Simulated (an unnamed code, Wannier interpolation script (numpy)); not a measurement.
# Strain and the Hall conductivities of SnSb, part 2 of 2

Aim: follow the Hall conductivities of SnSb as the cell is strained.

unnamed code; PBE, plane waves, spinors with spin–orbit coupling; Wannier interpolation.

So far. Step 5 (SCF on spinors, the unnamed code): The run, held to time reversal, converged; its Fermi energy lies at 10.93 eV on this program's zero. Step 8 (Self-consistent run, the unnamed code): The run, held to time reversal, converged; its Fermi energy lies at 10.11 eV on this program's zero.

## Step 9: The Wannier set

Level of this step: PBE plane-wave DFT on spinors with spin-orbit coupling, PAW potentials; Wannier functions (unnamed code).

The Wannier step is made anew for this run.

Trial orbitals: Sn 5s, Sn 5p, Sb 5s and Sb 5p (16 spinor functions). The windows are counted from the Fermi energy of the run before: outer to 12.6 eV above it, frozen to 1.3 eV.

Input file input.yaml:

```yaml
crystal:
  lattice:
    - [3.03964952, 0.0, 0.0]
    - [0.0, 3.03964952, 0.0]
    - [0.0, 0.0, 6.30464327]
  atoms:
    - { symbol: Sn, position: [0.0, 0.0, 0.0] }
    - { symbol: Sb, position: [0.0, 0.0, 0.5] }
kpoints:
  mp_grid: { grid: [7, 7, 4] }
scf:
  occupations: { method: fermi_dirac, width: 0.05 }
  n_extra_bands: 9
  max_iter: 120
hamiltonian:
  xc: pbe
magnetization:
  noncollinear: true
  spin_orbit: true
checkpoint:
  read: ck
output:
  wannier:
    kmesh: [5, 5, 3]
    projections:
      - { species: Sn, l: s, shell: 5 }
      - { species: Sn, l: p, shell: 5 }
      - { species: Sb, l: s, shell: 5 }
      - { species: Sb, l: p, shell: 5 }
    seedname: w
    disentanglement: { window: [-2.11, 22.71], frozen_window: [-2.11, 11.44] }
```

Command:

```bash
$ dft run input.yaml --threads 4 --pin off --max-ram 9216MiB --backend cpu --events-out ev --progress --plain --runs-dir out
```

Numbers of over 12 decimals in the logs are rounded to 6 here.

Output:

```text
[...]
Crystal: 2 atoms, lattice volume = 58.252 Å³
Basis set: ecut = 420 eV, 1117 PW (Γ)
Bands: 38, of which v1, the nominal top of the filled ones, is band 29 counted from 1 (28 counted from 0)
Symmetry: 16 space group operations + 16 with time reversal
[...]
k-points: 30 of 196
Projection manifold: j_resolved (fully-relativistic pseudo-atomic orbitals)
[...]
k-point 0: bands = [... 25 lower, 4.8553, 13.3557, 13.3557, 14.1666, 14.1666, 14.5490, 14.5490, 16.7517, ... 5 higher]
  k-point 1: bands = [... 25 lower, 5.9888, 11.4060, 11.4060, 14.0599, 14.0599, 14.6827, 14.6827, 16.4520, ... 5 higher]
  k-point 2: bands = [... 25 lower, 8.1125, 8.7798, 8.7798, 14.1803, 14.1803, 14.8506, 14.8506, 16.1512, ... 5 higher]
  k-point 29: bands = [... 25 lower, 7.2888, 7.8203, 7.8203, 8.8049, 8.8049, 9.3452, 9.3452, 12.9106, ... 5 higher]
[key lines of the parts left out:]
SCF converged after 3 iterations
Magnetization: |M| = 0.0000 μB,  M = (+0.0000, +0.0000, +0.0000) μB
Free energy (F): -12513.149966 eV
Fermi energy:    10.110489 eV
```

Elapsed: 8.2 s, on 4 threads of Intel Xeon Platinum 8488C (Sapphire Rapids), shared host; peak memory 0.69 GiB; 28 s of CPU time.

The run warns that some states missed the solver's threshold; the test on the path below shows whether that reached the model.

The run wrote the overlaps, projections and energies for the next step.

## Step 10: Interpolation on dense meshes

The script again builds its own model from the overlaps and sums it.

Input file berry.in:

```
seed = w
model = projections
fermi_energy = 10.11044
temperature = 300
threads = 4
electrons = 9
meshes = 30 30 18  65 65 39  95 95 57
reduce_mesh = true
outer_window = -2.11 20.78
frozen_window = -2.11 13.10
subspace_iterations = 15
spread_steps = 150
start = atomic
broadening = 0.2
bands_file = bands.tsv
path = 0 0 0  0 0.5 0  0.5 0.5 0  0 0 0  0 0 0.5  0 0.5 0.5
check_window = 1.5
```

Command:

```bash
$ python berry.py berry.in
```

Output:

```text
Wannier interpolation of Berry-phase quantities

 bands 50, functions 16, k-points 75 (5 5 3), neighbours 6
 states in the outer window: 20 to 28; frozen: 6 to 14
 subspace: Omega_I = 25.3954 A^2 after 14 iterations; least singular value of the projections 3.64e-01; spread descent 15 steps; share on the trial orbitals 0.9948
 total spread 36.3698 A^2
   n      centre (A)                     spread (A^2)
   1    0.0000    0.0000    0.0000     1.6557
   2    0.0000    0.0000    0.0000     1.6557
   3    0.0000    0.0000    0.0000     2.8157
   4    0.0000    0.0000    0.0000     2.8157
   5    0.0000    0.0000    0.0000     2.5783
   6    0.0000    0.0000    0.0000     2.5783
[...]
sums are averaged over 32 operations of the point group (16 with time reversal)
 Fermi level of the model for 9 electrons at 300 K: 9.7953 eV (-315 meV from the typed one)

 bands on the path within 1.5 eV of the Fermi level: miss against the run's own, r.m.s. 151.2 meV, largest 356 meV (372 levels)
 model ready after 2 s

 anomalous Hall conductivity at the Fermi level (S/cm)
   mesh            T = 0: yz          zx          xy    |  T: yz          zx          xy       seconds   points summed
   30   30   18          0.0         0.0         0.0  |         0.0         0.0         0.0       2.0     16200
   65   65   39          0.0         0.0         0.0  |         0.0         0.0         0.0       1.8     14700
   95   95   57          0.0         0.0         0.0  |         0.0         0.0         0.0       4.9     41250
 mesh 30 30 18: spin Hall z:xy x:yz y:zx    -229.2    -145.4    -184.4; orbital    -927.7    -773.9   -1321.2; Nernst   0.000   0.000   0.000
 mesh 65 65 39: spin Hall z:xy x:yz y:zx    -279.6    -167.0    -198.7; orbital    -895.7    -788.9   -1189.7; Nernst   0.000   0.000   0.000
 mesh 95 95 57: spin Hall z:xy x:yz y:zx    -276.4    -167.1    -204.0; orbital    -915.2    -772.5   -1212.7; Nernst   0.000   0.000   0.000
 largest part removed by the averaging on the shifted mesh 30 30 18 (noise of model and mesh): ahc 0, shc 21, ohc 92

 at the Fermi level, T = 300 K: states below 9.001, density of states 1.228 /eV a cell
[...]
plasma energies xx yy zz (eV):   10.039   10.039    8.970
[...]
spin Hall conductivity ((hbar/e) S/cm); rows current, columns field
   x         0.0        0.0        0.0
             0.0        0.0     -167.1
             0.0      204.0        0.0
   y         0.0        0.0      167.1
             0.0        0.0        0.0
          -204.0        0.0        0.0
   z         0.0     -276.4        0.0
           276.4        0.0        0.0
             0.0        0.0        0.0
 orbital (atom-centred) Hall conductivity ((hbar/e) S/cm); rows current, columns field
   x         0.0        0.0        0.0
             0.0        0.0     -772.5
             0.0     1212.7        0.0
   y         0.0        0.0      772.5
             0.0        0.0        0.0
         -1212.7        0.0        0.0
   z         0.0     -915.2        0.0
           915.2        0.0        0.0
             0.0        0.0        0.0
[...]
done after 11 s
```

Elapsed: 11 s, on 4 threads; peak memory 0.14 GiB; 39 s of CPU time.

The model misses the run's bands near the Fermi energy by more than 50 meV r.m.s. or 400 meV, so its sums are not taken as properties.

This step gave:

| Item | Value |
| --- | --- |
| least singular value of the projections | 0.3638 |
| miss along the path near the Fermi energy, r.m.s. | 0.1512 eV |
| miss along the path near the Fermi energy, largest | 0.3555 eV |

## Step 11: Summary of results

| Property | Result |
| --- | --- |
| comparison | none obtained |

Fewer than two runs gave values that stand (unstrained: the model missed its limits, volume strain -0.060: the model missed its limits and axial strain +0.040: the model missed its limits), so the series gives no comparison.

[Logs and program files are shortened in this print: banners, set-up blocks, solver, clock and traceback lines can be left out without a mark of their own.]

[Logs are printed without paths, hosts, clocks, repeated set-up lines and the standing remarks that a program may print on its own settings, such as how far it seeks lower states.]

[Hosts, paths, dates, database ids (printed as entryN), source tags and the programs' standing remarks are cut or masked in the printed files.]

[Where a cell is said to come from a database of computed structures, the database is the Materials Project.]

[Lattice constants of own cells that a recipe calls measured were typed without a cited source.]
